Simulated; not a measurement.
An input for the program (MgIn2S4 (Fd-3m)):

```yaml
crystal:
  lattice:
    - [0.0, 5.3435, 5.3435]
    - [5.3435, 0.0, 5.3435]
    - [5.3435, 5.3435, 0.0]
  atoms:
    - { symbol: Mg, position: [0.0, 0.0, 0.0] }
    - { symbol: Mg, position: [0.25, 0.25, 0.25] }
    - { symbol: In, position: [0.625, 0.625, 0.625] }
    - { symbol: In, position: [0.125, 0.625, 0.625] }
    - { symbol: In, position: [0.625, 0.625, 0.125] }
    - { symbol: In, position: [0.625, 0.125, 0.625] }
    - { symbol: S, position: [0.384, 0.384, 0.384] }
    - { symbol: S, position: [0.402, 0.866, 0.866] }
    - { symbol: S, position: [0.384, 0.384, 0.848] }
    - { symbol: S, position: [0.866, 0.402, 0.866] }
    - { symbol: S, position: [0.848, 0.384, 0.384] }
    - { symbol: S, position: [0.866, 0.866, 0.866] }
    - { symbol: S, position: [0.384, 0.848, 0.384] }
    - { symbol: S, position: [0.866, 0.866, 0.402] }
kpoints:
  mp_grid: { grid: [2, 2, 2] }
hamiltonian:
  xc: pbesol
  pseudopotentials: { kind: paw, source: dft }
scf:
  occupations: { method: fixed }
gw:
  n_empty_bands: 910
  ecut_chi: 120
  qp_bands: [v2, c2]
  qp_kpoints: band_edges
  screening: { model: contour_deformation }
```

```sh
dft run input.yaml --threads 3 --pin off --max-ram 64512MiB --backend cuda --events-out ev --progress --plain --runs-dir out --devices 1 --max-vram 24GiB  # rebuilt from the run's record
```

Question: How long will it take on 1 × NVIDIA H100 80GB HBM3 (shared by 3 runs) with 3 threads of AMD EPYC 7R13 (Zen 3), shared host, and how much memory?

It took 18 s; on shared hardware allow 8.8 s to 35 s. Peak host memory was 2.6 GiB. The sizes that set the cost: 13323 plane waves a state, 3 irreducible k points, 986 bands summed, 941 plane waves in the screening and 9 SCF cycles.

The screening grows as filled bands × empty bands × pairs of k points, times the square of the screening basis for the matrix.

[Paths, hosts, dates, memory and timing lines, banners, echoed tables and standing remarks are left out of the program output.]

[Logs are printed without paths, hosts, clocks, repeated set-up lines and the standing remarks that a program may print on its own settings, such as how far it seeks lower states.]

[Runs of the session that timed out or met a known fault of the program may be left out.]

[Cells called generated may have been cut or substituted from an entry of the Crystallography Open Database or the Materials Project.]

[Hosts, paths, dates, database ids (printed as entryN), source tags and the programs' standing remarks are cut or masked in the printed files.]
